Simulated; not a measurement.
## A low-energy model for CsNdS2 (R-3m): bands, U and J

Aim: U, U′ and J for the Nd f shell of CsNdS2 (R-3m).

Calculated with an electronic-structure code; non-magnetic LDA, then constrained RPA, plane waves, PAW.

## (1) Starting point

The structure is trigonal, space group R-3m (No. 166). The conventional cell has a = 4.232 Å, b = 4.232 Å, c = 24.343 Å, α = 90.00°, β = 90.00°, γ = 120.00°. Nearest to Cs lie 6 S at 3.52 Å. Nd has 6 S at 2.88 Å nearest. S has 3 Nd at 2.88 Å and 3 Cs at 3.52 Å nearest. Farther neighbours and most contacts between anions are not listed.

Structure file:

```cif
data_structure
_symmetry_space_group_name_H-M 'P 1'
_symmetry_Int_Tables_number 1
_cell_length_a 8.4741
_cell_length_b 8.4741
_cell_length_c 8.4741
_cell_angle_alpha 28.920
_cell_angle_beta 28.920
_cell_angle_gamma 28.920
_cell_volume 125.86
loop_
_atom_site_label
_atom_site_type_symbol
_atom_site_fract_x
_atom_site_fract_y
_atom_site_fract_z
_atom_site_occupancy
Cs1 Cs 0.00000 0.00000 0.00000 1
Nd2 Nd 0.50000 0.50000 0.50000 1
S3 S 0.77103 0.77103 0.77103 1
S4 S 0.22897 0.22897 0.22897 1
```

The cell and positions are those that the Materials Project relaxed with its own functionals (PBE, PBE+U or r2SCAN), kept fixed. At the settings of the band run the largest force is still 0.55 eV/Å. Spin-orbit coupling is left out unless a step names it. The default PAW set here is soft_2. Its files were made with PBE.

## (2) LDA bands and orbital weights

This step: DFT, LDA, plane waves, PAW.

input.yaml

```yaml
crystal:
  lattice:
    - [-6.679785, -3.68724486, 3.68724486]
    - [-3.68724486, -6.679785, 3.68724486]
    - [-3.68724486, -3.68724486, 6.679785]
  atoms:
    - { symbol: Cs, position: [0.0, 0.0, 0.0] }
    - { symbol: Nd, position: [0.5, 0.5, 0.5] }
    - { symbol: S, position: [0.77102832, 0.77102832, 0.77102832] }
    - { symbol: S, position: [0.22897168, 0.22897168, 0.22897168] }
kpoints:
  mp_grid: { grid: [8, 8, 8] }
  band_path:
    path:
      - [[0.0, 0.0, 0.0], [0.5, 0.5, 0.5], [0.81822064, 0.18177936, 0.5]]
      - [[0.5, -0.18177936, 0.18177936], [0.5, 0.0, 0.0], [0.0, 0.0, 0.0], [0.34088968, -0.34088968, 0.0]]
      - [[0.65911032, 0.0, 0.34088968], [0.5, 0.0, 0.5], [0.0, 0.0, 0.0]]
    npoints: 10
hamiltonian:
  xc: lda
scf:
  occupations: { method: gaussian, width: 0.08 }
  n_extra_bands: 21
  max_iter: 150
output:
  eigenvalues: true
  forces: true
  stress: true
  fatbands: true
  write_density: true
  write_potential: true
  elf: true
  volumetric_format: npy
```

Run with:

```
dft run input.yaml --threads 4 --pin off --max-ram 9216MiB --backend cpu --events-out ev --progress --plain --runs-dir out
```

Numbers of over 12 decimals in the logs are rounded to 6 here.

The log of the run:

```text
basis.fft_grid_basis auto: the FFT boxes are laid along the combinations [[1, -1, 0], [0, 1, 0], [0, -1, 1]] of the cell's own vectors, 4.232, 8.474 and 4.232 Å long. The dense box has 30×60×30 points. Along the cell's own vectors, as sized, it would have 60×60×60, 4.00 times as many. Of the 12 symmetry operations that the crystal satisfies within crystal.symmetry.tolerance (time reversal apart; of a slab, those that [...]
Nd: projections on atomic orbitals take those of the free atom [Kr 4d10] 4f4 5s2 5p6 5d0 6s2, of charge +0.00 (hamiltonian.pseudopotentials.projection_atoms); the dataset's partial waves leave at most 1.1e-3 of an orbital's norm unspanned inside its sphere
scf.n_extra_bands = 21 over 18 filled bands (N_el = 35.0): the run solves 39 bands
Engine: dft, aarch64-unknown-linux-gnu
Pseudopotentials: kind: paw
Pseudopotential: Cs, paw, valence charge 9, recommended cutoff 420 eV (normal), Cs.paw
Pseudopotential: Nd, paw, valence charge 14, recommended cutoff 420 eV (normal), Nd.paw
Pseudopotential: S, paw, valence charge 6, recommended cutoff 420 eV (normal), S.paw
Functional definition: SPW92
  exchange = slater_x
  correlation = pw_c
Crystal: 4 atoms, lattice volume = 125.860 Å³
Basis set: ecut = 420 eV, 2439 PW (Γ), FFT grids on a1−a2, a2, −a2+a3
Bands: 39, of which v1, the nominal top of the filled ones, is band 18 counted from 1 (17 counted from 0)
Symmetry: 12 space group operations
Space group: R-3m (ITA 166), of the structure as read, at distance tolerance 5.0e-5 Å
k-points: 65 of 512
Non-local potential: Cs, projectors of the file, l = 0: 3, l = 1: 2, l = 2: 2, l = 3: 2
Non-local potential: Nd, projectors of the file, l = 0: 3, l = 1: 2, l = 2: 2, l = 3: 3
Non-local potential: S, projectors of the file, l = 0: 2, l = 1: 2, l = 2: 2
PAW form: soft (Blöchl's): semilocal exchange-correlation on the pseudo side does not see the compensation charge
PAW frozen core: Cs, regenerated for the run's functional, and the local potential with it (the file was generated under x = pbe(κ = 0.804, μ = 0.219515), c = pbe(β = 0.066725))
PAW frozen core: Nd, regenerated for the run's functional, and the local potential with it (the file was generated under x = pbe(κ = 0.804, μ = 0.219515), c = pbe(β = 0.066725))
PAW frozen core: S, regenerated for the run's functional, and the local potential with it (the file was generated under x = pbe(κ = 0.804, μ = 0.219515), c = pbe(β = 0.066725))
PAW one-centre angular grid: Cs, 194 points (default); XC on 64 Gauss nodes
PAW one-centre angular grid: Nd, 590 points (default); XC on 64 Gauss nodes
PAW one-centre angular grid: S, 110 points (default); XC on 64 Gauss nodes
Initial density: superposition of atomic densities (neutral atoms: chi_scale 0, normalization atom), corrected by the library's trained network
Initial wavefunctions: pseudopotential atomic-orbital guess
Functional: x = slater, c = lda
SCF iter   1: F=—  HF=-14393.312472 eV  |F-HF|=—  |Δ(HF+E_count)|=         —  Δρ=1.03e-2  dr2=1.78e-1  ethr=1.77e-3  ⟨swp⟩=5.4  Hψ=11884  notcnv=0  defer=409
preconditioner: auto → LDOS  [metal: Δε(μ)=0.001 eV  Ē_g=12.184 eV  σ=0.080 eV  W_gap=0.01  n_scr=28 (ndim 8)  ℏωp=18.4 eV  f_vac=0.018  D(μ)=49.69/eV (n_scr^D=1292)  β→1.0]
SCF iter   2: F=—  HF=-14393.364286 eV  |F-HF|=—  |Δ(HF+E_count)|=   5.18e-2  Δρ=3.40e-2  dr2=5.20e-1  ethr=5.09e-4  ⟨swp⟩=2.2  Hψ=4085  notcnv=0  defer=594  recentre
SCF iter   3: F=—  HF=-14393.379366 eV  |F-HF|=—  |Δ(HF+E_count)|=   1.51e-2  Δρ=4.45e-2  dr2=8.92e-1  ethr=5.09e-4  ⟨swp⟩=2.0  Hψ=3206  notcnv=0  defer=594
SCF iter   4: F=—  HF=-14393.295309 eV  |F-HF|=—  |Δ(HF+E_count)|=   8.41e-2  Δρ=7.11e-3  dr2=5.15e-2  ethr=5.09e-4  ⟨swp⟩=1.8  Hψ=3064  notcnv=0  defer=468
SCF iter   5: F=—  HF=-14393.288948 eV  |F-HF|=—  |Δ(HF+E_count)|=   6.36e-3  Δρ=4.56e-3  dr2=1.78e-2  ethr=1.47e-4  ⟨swp⟩=1.0  Hψ=1953  notcnv=0  defer=462
SCF iter   6: F=—  HF=-14393.292852 eV  |F-HF|=—  |Δ(HF+E_count)|=   3.90e-3  Δρ=7.29e-3  dr2=2.11e-2  ethr=5.08e-5  ⟨swp⟩=1.0  Hψ=1970  notcnv=0  defer=450  recentre
SCF iter   7: F=—  HF=-14393.287516 eV  |F-HF|=—  |Δ(HF+E_count)|=   5.34e-3  Δρ=3.70e-3  dr2=9.21e-3  ethr=5.08e-5  ⟨swp⟩=1.0  Hψ=1933  notcnv=0  defer=450
SCF iter   8: F=—  HF=-14393.286458 eV  |F-HF|=—  |Δ(HF+E_count)|=   1.06e-3  Δρ=1.87e-3  dr2=3.50e-3  ethr=2.63e-5  ⟨swp⟩=1.0  Hψ=1933  notcnv=0  defer=450
SCF iter   9: F=—  HF=-14393.285967 eV  |F-HF|=—  |Δ(HF+E_count)|=   4.91e-4  Δρ=1.19e-3  dr2=6.11e-4  ethr=1.00e-5  ⟨swp⟩=2.0  Hψ=2215  notcnv=0  defer=450
SCF iter  10: F=—  HF=-14393.285771 eV  |F-HF|=—  |Δ(HF+E_count)|=   1.96e-4  Δρ=4.03e-4  dr2=9.00e-5  ethr=1.75e-6  ⟨swp⟩=1.2  Hψ=1946  notcnv=0  defer=450
SCF iter  11: F=—  HF=-14393.285756 eV  |F-HF|=—  |Δ(HF+E_count)|=   1.49e-5  Δρ=7.91e-5  dr2=3.79e-6  ethr=2.57e-7  ⟨swp⟩=1.6  Hψ=2003  notcnv=0  defer=450
SCF iter  12: F=—  HF=-14393.285755 eV  |F-HF|=—  |Δ(HF+E_count)|=   6.98e-7  Δρ=5.75e-5  dr2=1.62e-6  ethr=1.08e-8  ⟨swp⟩=2.0  Hψ=2169  notcnv=0  defer=450
SCF iter  13: F=-14393.285755 eV  HF=-14393.285755 eV  |F-HF|=4.78e-9  |Δ(HF+E_count)|=   1.54e-7  Δρ=4.35e-6  dr2=1.38e-8  ethr=2.86e-10  ⟨swp⟩=16.1  Hψ=19644  notcnv=0
SCF 1 converged in 13 iterations: F = -14393.285755 eV  dr2 = 1.38e-8
  greatest PAW one-centre occupation: 0.984 electrons in one spin orbital (limit 2), on the Nd atom at site 1 (counted from 0), in its partial waves of l = 0
NSCF: frozen V_eff on 73 k-points
SCF converged after 13 iterations
Free energy (F): -14393.285755 eV
Harris-Foulkes:  -14393.285755 eV  (|F-HF|=4.78e-9)
Internal energy: -14393.124333 eV  (E = F + TS)
E sigma→0 (E₀):  -14393.205044 eV
Entropy (-TS):   -0.161422 eV (-40.355 meV/atom)
Fermi energy:    7.308572 eV
--- Per-component energies (eV) ---
  E_band       = -107.432350
  E_kinetic    = 717.863360
  E_local      = -1663.515098  (includes V_loc(G=0)·N_el)
  E_nonlocal   = 140.082154
  E_hartree    = 652.317781
  E_xc         = -589.540492
  E_vxc        = -546.012362  (∫ρ·V_xc dr)
  E_paw        = -11655.200387  (= ΣΔE_a)
  E_vpaw       = -60.483088  (= ΣTr[D̂ρ^β])
  E_aug_tail   = 0.000002  (compensation charges beyond the density's cutoff)
  E_ewald      = -1996.420014
  E_core_change = 1.288361  (= ΣΔE_core)
  E_smearing   = -0.161422  (= −TS)
  E_closure    = -0.000000  (closes the sum)
  Σ components = -14393.285755   (vs F -14393.285755, Δ=0.00e0)
--- Forces (eV/Å), atoms counted from 1 ---
  atom   1  Cs     0.00000000    -0.00000000     0.00000000
  atom   2  Nd     0.00000000    -0.00000000    -0.00000000
  atom   3  S     -0.31757115    -0.31757115     0.31757115
  atom   4  S      0.31757115     0.31757115    -0.31757115
  max |Σ_I F_I| component: 5.55e-17 eV/Å
--- Stress (GPa, compression-positive) ---
       -4.829889      -0.062179       0.062179
       -0.062179      -4.829889       0.062179
        0.062179       0.062179      -4.829889
  P = ⅓ Tr σ = -4.8299 GPa (-48.299 kbar)
--- Band table (eV; the first three rows and the last of 65) ---
  k-point 0: bands = [... 14 lower, 5.5431, 5.5431, 7.2983, 7.3533, 7.3533, 7.4354, 7.7533, 7.7764, ... 17 higher]
  k-point 1: bands = [... 14 lower, 5.4190, 5.4669, 7.3037, 7.3511, 7.3512, 7.4243, 7.5911, 7.6870, ... 17 higher]
  k-point 2: bands = [... 14 lower, 5.3113, 5.4084, 7.3105, 7.3359, 7.3508, 7.3909, 7.4312, 7.5674, ... 17 higher]
  k-point 64: bands = [... 14 lower, 5.4718, 5.4718, 7.2813, 7.3515, 7.3515, 7.4354, 7.5909, 7.7409, ... 17 higher]
```

Run time: 12 s. Hardware: 4 threads of Arm Neoverse V1, shared host; peak memory 0.66 GiB; 45 s of CPU time.

This step gave:

```yaml
pressure: -4.830 GPa
```

Electronic bands along the path, in eV, zero at the Fermi level:

```tsv
point	band 14	band 15	band 16	band 17	band 18	band 19	band 20	band 21
Γ	-1.89	-1.77	-1.77	-0.01	0.04	0.04	0.13	0.44
halfway	-2.17	-1.80	-1.80	-0.02	0.04	0.04	0.13	0.34
T	-2.53	-1.84	-1.84	-0.03	0.04	0.04	0.13	0.28
halfway	-2.41	-2.19	-1.85	0.01	0.02	0.04	0.09	0.16
H2	-2.53	-2.51	-2.17	-0.01	-0.01	0.01	0.04	0.08
jump to H0	-2.53	-2.51	-2.17	-0.01	-0.01	0.01	0.04	0.08
halfway	-2.50	-2.44	-2.11	-0.02	-0.02	0.02	0.04	0.08
L	-2.45	-2.44	-2.12	-0.02	-0.02	0.00	0.05	0.07
halfway	-2.64	-2.00	-1.90	0.00	0.03	0.04	0.08	0.12
Γ	-1.89	-1.77	-1.77	-0.01	0.04	0.04	0.13	0.44
halfway	-2.47	-2.28	-1.91	0.01	0.02	0.04	0.08	0.14
S0	-2.53	-2.52	-2.15	-0.01	-0.01	0.00	0.04	0.08
jump to S2	-2.53	-2.52	-2.15	-0.01	-0.01	0.00	0.04	0.08
halfway	-2.42	-2.39	-2.13	-0.02	-0.01	0.03	0.05	0.09
F	-2.56	-1.99	-1.99	-0.02	-0.01	0.02	0.05	0.09
halfway	-2.73	-2.04	-2.04	0.00	0.03	0.04	0.08	0.12
Γ	-1.89	-1.77	-1.77	-0.01	0.04	0.04	0.13	0.44
```

Of the projections kept (Nd 5d, Nd 4f, S 3p), the largest for each band there; the rest of the weight can lie on other orbitals:

```tsv
point	band 14	band 15	band 16	band 17	band 18	band 19	band 20	band 21
Γ	S 3p 0.77	S 3p 0.77	S 3p 0.77	Nd 4f 0.99	Nd 4f 1.00	Nd 4f 1.00	Nd 4f 1.00	Nd 4f 0.79
T	S 3p 0.67	S 3p 0.78	S 3p 0.78	Nd 4f 0.99	Nd 4f 1.00	Nd 4f 1.00	Nd 4f 1.00	Nd 4f 0.84
H2	S 3p 0.83	S 3p 0.82	S 3p 0.90	Nd 4f 0.97	Nd 4f 0.98	Nd 4f 0.95	Nd 4f 0.98	Nd 4f 0.97
H0	S 3p 0.83	S 3p 0.82	S 3p 0.90	Nd 4f 0.97	Nd 4f 0.98	Nd 4f 0.95	Nd 4f 0.98	Nd 4f 0.97
L	S 3p 0.77	S 3p 0.85	S 3p 0.87	Nd 4f 1.00	Nd 4f 0.99	Nd 4f 0.99	Nd 4f 1.00	Nd 4f 0.98
Γ	S 3p 0.77	S 3p 0.77	S 3p 0.77	Nd 4f 0.99	Nd 4f 1.00	Nd 4f 1.00	Nd 4f 1.00	Nd 4f 0.79
```

ELF in the ac plane of the conventional cell at fractional y = 0.000, with atoms of Cs and Nd and S within 0.2 Å of it. It is the smooth field of the valence electrons, not physical close to the nuclei.

Ten even steps from '_' (0.01) to '@' (0.85), each cell a mean:
```
**%%@@%%++::______--##@@@@##
----::..::--++++==--....::--
____..--++**######**==::____
::....__..::::--::........::
%%%%##++::..........==**%%%%
--**@@@@##==..__::++@@@@%%==
@@%%##++::........::==**%%%%
..____..==**##%%##++::..__..
______..--++++**++==::______
______..::----------::..____
::::..::==##%%%%##**--....::
**%%%%++::..----::..--##@@##
##%%##==::::====--::::**%%%%
......::++##%%%%%%**--......
______....::::::::::..______
______..==**####**++--..____
::......--++**##**==::....::
@@@@%%**==..____..::++##@@@@
--**@@@@##--____..++%%@@%%==
%%%%**==::....::....--++##%%
....__....::----::::........
____..--++##%%%%##**==::____
++==--::..::====--::..::==++
==##@@@@##::____..==%%@@%%++
```
Columns run along a (4.2 Å), rows up along c (24.3 Å), edges of the conventional cell, whose origin can differ from the input's. Atoms in or near the plane, at fractional coordinates: Cs at (0.00, 0.00), Nd at (0.00, 0.50), S at (0.00, 0.77), S at (0.00, 0.23).

Valence density in the ac plane of the conventional cell at fractional y = 0.000, with atoms of Cs and Nd and S within 0.2 Å of it. It is the smooth field of the valence electrons, not physical close to the nuclei.

Values in e/Å³, 24 rows by 14 columns, each cell a mean:
```
0.7 0.9 0.8 0.5 0.2 0.1 0.0 0.0 0.0 0.1 0.3 0.6 0.9 0.8
0.1 0.1 0.1 0.1 0.1 0.1 0.1 0.1 0.1 0.1 0.1 0.1 0.1 0.1
0.0 0.0 0.0 0.1 0.1 0.2 0.3 0.3 0.2 0.2 0.1 0.1 0.0 0.0
0.1 0.1 0.1 0.1 0.1 0.2 0.3 0.3 0.2 0.1 0.1 0.1 0.1 0.1
0.7 0.6 0.4 0.3 0.2 0.1 0.1 0.2 0.1 0.1 0.2 0.3 0.5 0.6
0.6 1.0 0.9 0.5 0.2 0.1 0.1 0.0 0.1 0.1 0.3 0.7 1.1 0.8
0.5 0.4 0.3 0.1 0.1 0.1 0.0 0.0 0.1 0.1 0.1 0.2 0.3 0.4
0.0 0.0 0.0 0.1 0.1 0.2 0.2 0.2 0.2 0.1 0.1 0.0 0.0 0.0
0.0 0.0 0.0 0.0 0.1 0.1 0.2 0.2 0.2 0.1 0.1 0.0 0.0 0.0
0.0 0.0 0.0 0.0 0.1 0.1 0.1 0.1 0.1 0.1 0.1 0.0 0.0 0.0
0.2 0.2 0.1 0.1 0.1 0.2 0.2 0.2 0.2 0.2 0.1 0.1 0.1 0.2
2.8 2.8 1.8 0.7 0.2 0.1 0.1 0.1 0.1 0.1 0.3 1.1 2.4 2.9
2.5 2.3 1.4 0.5 0.2 0.1 0.1 0.1 0.1 0.1 0.3 0.9 1.9 2.5
0.1 0.1 0.1 0.1 0.1 0.2 0.2 0.2 0.2 0.1 0.1 0.1 0.1 0.1
0.0 0.0 0.0 0.0 0.1 0.1 0.1 0.1 0.1 0.1 0.0 0.0 0.0 0.0
0.0 0.0 0.0 0.1 0.1 0.2 0.2 0.3 0.2 0.1 0.1 0.0 0.0 0.0
0.0 0.0 0.0 0.1 0.1 0.1 0.2 0.2 0.2 0.1 0.1 0.1 0.0 0.0
0.6 0.6 0.4 0.2 0.1 0.1 0.0 0.0 0.0 0.1 0.1 0.3 0.5 0.6
0.6 1.0 0.9 0.5 0.2 0.1 0.1 0.1 0.1 0.1 0.3 0.7 1.1 0.8
0.5 0.4 0.3 0.2 0.1 0.2 0.2 0.2 0.2 0.1 0.2 0.2 0.4 0.5
0.0 0.0 0.1 0.1 0.1 0.2 0.3 0.3 0.2 0.2 0.1 0.1 0.0 0.0
0.0 0.0 0.0 0.1 0.1 0.2 0.2 0.3 0.2 0.2 0.1 0.1 0.0 0.0
0.2 0.2 0.1 0.1 0.1 0.1 0.1 0.1 0.1 0.1 0.1 0.1 0.2 0.2
0.6 0.9 0.9 0.6 0.2 0.1 0.0 0.0 0.0 0.1 0.4 0.8 1.0 0.7
```
Columns run along a (4.2 Å), rows up along c (24.3 Å), edges of the conventional cell, whose origin can differ from the input's. Atoms in or near the plane, at fractional coordinates: Cs at (0.00, 0.00), Nd at (0.00, 0.50), S at (0.00, 0.77), S at (0.00, 0.23).

(Part 1 of 2 ends here.)

[Paths, hosts, dates, memory and timing lines, banners, echoed tables and standing remarks are left out of the program output.]

[Logs are printed without paths, hosts, clocks, repeated set-up lines and the standing remarks that a program may print on its own settings, such as how far it seeks lower states.]

[Runs of the session that timed out or met a known fault of the program may be left out.]

[Hosts, paths, dates, database ids (printed as entryN), source tags and the programs' standing remarks are cut or masked in the printed files.]
